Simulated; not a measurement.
# How the smearing shapes the phonons of MgPd (Pm-3m)

Does MgPd (Pm-3m) have a Kohn anomaly or a soft branch that a wide smearing hides?

Main program and level: unnamed code; DFT PBEsol, scalar-relativistic, plane waves, PAW.

This is a report of a sequence of runs, with most program output left out.

## (1) The structure

It takes space group Pm-3m (No. 221, cubic). The conventional cell has a = 3.160 Å, b = 3.160 Å, c = 3.160 Å, α = 90.00°, β = 90.00°, γ = 90.00°. Nearest to Mg lie 8 Pd at 2.74 Å. Pd has 8 Mg at 2.74 Å nearest. Farther neighbours are not listed.

## (2) Relaxing cell and atoms

Lattice constant and positions set the bands and the force constants, so the cell is relaxed first.

Contents of input.yaml:

```yaml
crystal:
  lattice:
    - [3.16, 0.0, 0.0]
    - [0.0, 3.16, 0.0]
    - [0.0, 0.0, 3.16]
  atoms:
    - { symbol: Mg, position: [0.0, 0.0, 0.0] }
    - { symbol: Pd, position: [0.5, 0.5, 0.5] }
kpoints:
  mp_grid: { grid: [10, 10, 10] }
hamiltonian:
  xc: pbesol
scf:
  occupations: { method: gaussian, width: 0.1 }
output:
  forces: true
  stress: true
  eigenvalues: true
relax:
  adjacent_minimum: "off"
  f_tol: 0.005
  max_steps: 80
  cell: { stress_tol: 0.05 }
```

Command:

```sh
> dft run input.yaml --threads 4 --pin off --max-ram 8192MiB --backend cpu --events-out ev --progress --plain --runs-dir out
```

Elapsed: 3.7 s, on 4 threads of Arm Neoverse N1, shared host; peak memory 0.32 GiB.

Relaxation path:

```csv
step,energy less that of the first step (eV),largest force component (eV/Å),pressure (GPa),volume (Å³)
1,0.0000,0.0000,-1.62,31.55
2,-0.0025,0.0000,0.39,30.94
3,-0.0027,0.0000,-0.01,31.05
4,-0.0026,0.0000,-0.01,31.05
```

The log counts 1 steps on a newly chosen plane-wave basis, not all of them marked here; energy and pressure can jump at such steps.

```csv
"conventional cell, symmetrised",before,after,change
a (Å),3.160,3.143,-0.5 %
b (Å),3.160,3.143,-0.5 %
c (Å),3.160,3.143,-0.5 %
volume (Å³/atom),15.78,15.53,-1.6 %
```

The relaxed structure:

```xyz
2
Lattice="3.1432 0.0000 0.0000 0.0000 3.1432 0.0000 0.0000 0.0000 3.1432" Properties=species:S:1:pos:R:3 pbc="T T T"
Mg    0.0000    0.0000    0.0000
Pd    1.5716    1.5716    1.5716
```

Numbers from this step:

| Item | Value |
| --- | --- |
| pressure | -0.008519 GPa |
| volume per atom | 15.53 Å³ |
| metallic on mesh | yes |
| gap on the k-mesh | 0 eV |

The largest force is now zero by symmetry and the largest stress component 0.0085 GPa, small enough for phonons.

## (3) Phonons along a line: Fermi–Dirac smearing of 0.1 eV

The smearing blurs the Fermi surface that screens the phonons; a Fermi–Dirac width is an electronic temperature.

Contents of input.yaml:

```yaml
crystal:
  lattice:
    - [3.1432099372, 0.0, 0.0]
    - [0.0, 3.1432099372, 0.0]
    - [0.0, 0.0, 3.1432099372]
  atoms:
    - { symbol: Mg, position: [0.0, 0.0, 0.0] }
    - { symbol: Pd, position: [0.5, 0.5, 0.5] }
kpoints:
  mp_grid: { grid: [16, 16, 16] }
hamiltonian:
  xc: pbesol
scf:
  occupations: { method: fermi_dirac, width: 0.1 }
output:
  eigenvalues: true
phonons:
  method: dfpt
  qpoints:
    - [0, 0, 0]
    - [0.0, 0.0625, 0.0]
    - [0.0, 0.1875, 0.0]
    - [0.0, 0.3125, 0.0]
    - [0.0, 0.4375, 0.0]
```

Elapsed: 6.4 min, on 4 threads; peak memory 1.8 GiB; 25 min of CPU time.

Each wavevector solved by linear response. Table of frequency by |q| along the line:

```csv
|q| along the line (Å⁻¹),mode 1 = mode 2 (cm⁻¹),mode 3 (cm⁻¹),mode 4 = mode 5 (cm⁻¹),mode 6 (cm⁻¹)
0.000,0,0,248,248
0.125,20.3,24.4,247,250
0.375,59.5,73.9,243,265
0.625,93.4,109,237,293
0.875,114,125,231,315
```

## (4) Phonons along a line: Fermi–Dirac smearing of 0.25 eV

Changes to input.yaml since step 3:

```diff
@@ -13,3 +13,3 @@
 scf:
-  occupations: { method: fermi_dirac, width: 0.1 }
+  occupations: { method: fermi_dirac, width: 0.25 }
 output:
```

Wider smearing eases the sum over k-points of a metal but moves the result away from its zero-temperature value.

The job ended after 6.5 min (4 threads; peak memory 1.8 GiB).

Each wavevector solved by linear response. Frequency against |q| along the line:

```csv
|q| along the line (Å⁻¹),mode 1 = mode 2 (cm⁻¹),mode 3 (cm⁻¹),mode 4 = mode 5 (cm⁻¹),mode 6 (cm⁻¹)
0.000,0,0,248,248
0.125,20.4,26.3,248,250
0.375,59.7,74.5,244,267
0.625,93.5,109,237,295
0.875,114,125,231,315
```

Against step 3 (now smearing width 0.25 eV), the free energy moves by -30.7 meV an atom.

## (5) Wavevectors along a line: Fermi–Dirac smearing of 0.04 eV

Changes to input.yaml since step 4:

```diff
@@ -13,3 +13,3 @@
 scf:
-  occupations: { method: fermi_dirac, width: 0.25 }
+  occupations: { method: fermi_dirac, width: 0.04 }
 output:
```

Narrower smearing comes nearer the zero-temperature value but asks more of the mesh.

Wall time 6.3 min (4 threads); peak memory 1.8 GiB; 25 min of CPU time.

Each wavevector solved by linear response. Frequency against |q| along the line:

```csv
|q| along the line (Å⁻¹),mode 1 = mode 2 (cm⁻¹),mode 3 (cm⁻¹),mode 4 = mode 5 (cm⁻¹),mode 6 (cm⁻¹)
0.000,0,0,248,248
0.125,20.5,23.6,247,249
0.375,59.6,74.0,243,265
0.625,93.5,109,237,294
0.875,114,125,231,317
```

Against step 3 (now smearing width 0.04 eV), the free energy moves by +5.3 meV an atom.

## (6) Phonons along a line: Methfessel–Paxton smearing of 0.2 eV

The smearing blurs the Fermi surface that screens the phonons; a Methfessel–Paxton width blurs it less than a thermal one.

Changes to input.yaml since step 5:

```diff
@@ -13,3 +13,3 @@
 scf:
-  occupations: { method: fermi_dirac, width: 0.04 }
+  occupations: { method: methfessel_paxton, width: 0.2 }
 output:
```

It took 6.4 min on 4 threads; peak memory 1.8 GiB.

Each wavevector solved by linear response. Table of frequency by |q| along the line:

```csv
|q| along the line (Å⁻¹),mode 1 = mode 2 (cm⁻¹),mode 3 (cm⁻¹),mode 4 = mode 5 (cm⁻¹),mode 6 (cm⁻¹)
0.000,0,0,248,248
0.125,20.4,23.6,247,249
0.375,59.6,74,243,265
0.625,93.4,109,236,294
0.875,114,125,231,317
```

Against step 3 (now occupations Methfessel-Paxton and smearing width 0.2 eV), the free energy moves by +6.4 meV an atom.

## (7) Smearing and the soft branch

Table of lowest frequency by |q| along the line:

```csv
|q| along the line (Å⁻¹),"fermi dirac 0.1 eV, k 16x16x16 (cm⁻¹)","fermi dirac 0.25 eV, k 16x16x16 (cm⁻¹)","fermi dirac 0.04 eV, k 16x16x16 (cm⁻¹)","methfessel paxton 0.2 eV, k 16x16x16 (cm⁻¹)"
0.000,0,0,0,0
0.125,20.3,20.4,20.5,20.4
0.375,59.5,59.7,59.6,59.6
0.625,93.4,93.5,93.5,93.4
0.875,114,114,114,114
```

## (8) Outcome

| Item | Value |
| --- | --- |
| phonon run of the rows without a label of their own | PBEsol, k 16×16×16 |
| lowest branch at the last solved point, Fermi–Dirac 0.1 eV | 114 cm⁻¹ at \|q\| = 0.875 Å⁻¹ |
| lowest branch at the last solved point, Fermi–Dirac 0.25 eV | 114 cm⁻¹ at \|q\| = 0.875 Å⁻¹ |
| lowest branch at the last solved point, Fermi–Dirac 0.04 eV | 114 cm⁻¹ at \|q\| = 0.875 Å⁻¹ |
| lowest branch at the last solved point, Methfessel–Paxton 0.2 eV | 114 cm⁻¹ at \|q\| = 0.875 Å⁻¹ |

What this shows: No branch softens by more than 4 % of the top frequency as the smearing narrows, so no anomaly that hangs on the smearing shows at these points. The line holds 5 wavevectors, so a narrow dip between them would be missed. Between Fermi–Dirac 0.25 eV and Fermi–Dirac 0.04 eV the largest change, with modes counted by rank of frequency, is in mode 3 at |q| = 0.125 Å⁻¹, from 26.3 to 23.6 cm⁻¹; the branches hardly feel the smearing. Where branches cross, a count by rank can hide a softening. At the narrowest width the k mesh may not resolve the Fermi surface, so part of the change can be mesh noise.

[Logs are printed without paths, hosts, clocks, repeated set-up lines and the standing remarks that a program may print on its own settings, such as how far it seeks lower states.]

[Hosts, paths, dates, database ids (printed as entryN), source tags and the programs' standing remarks are cut or masked in the printed files.]
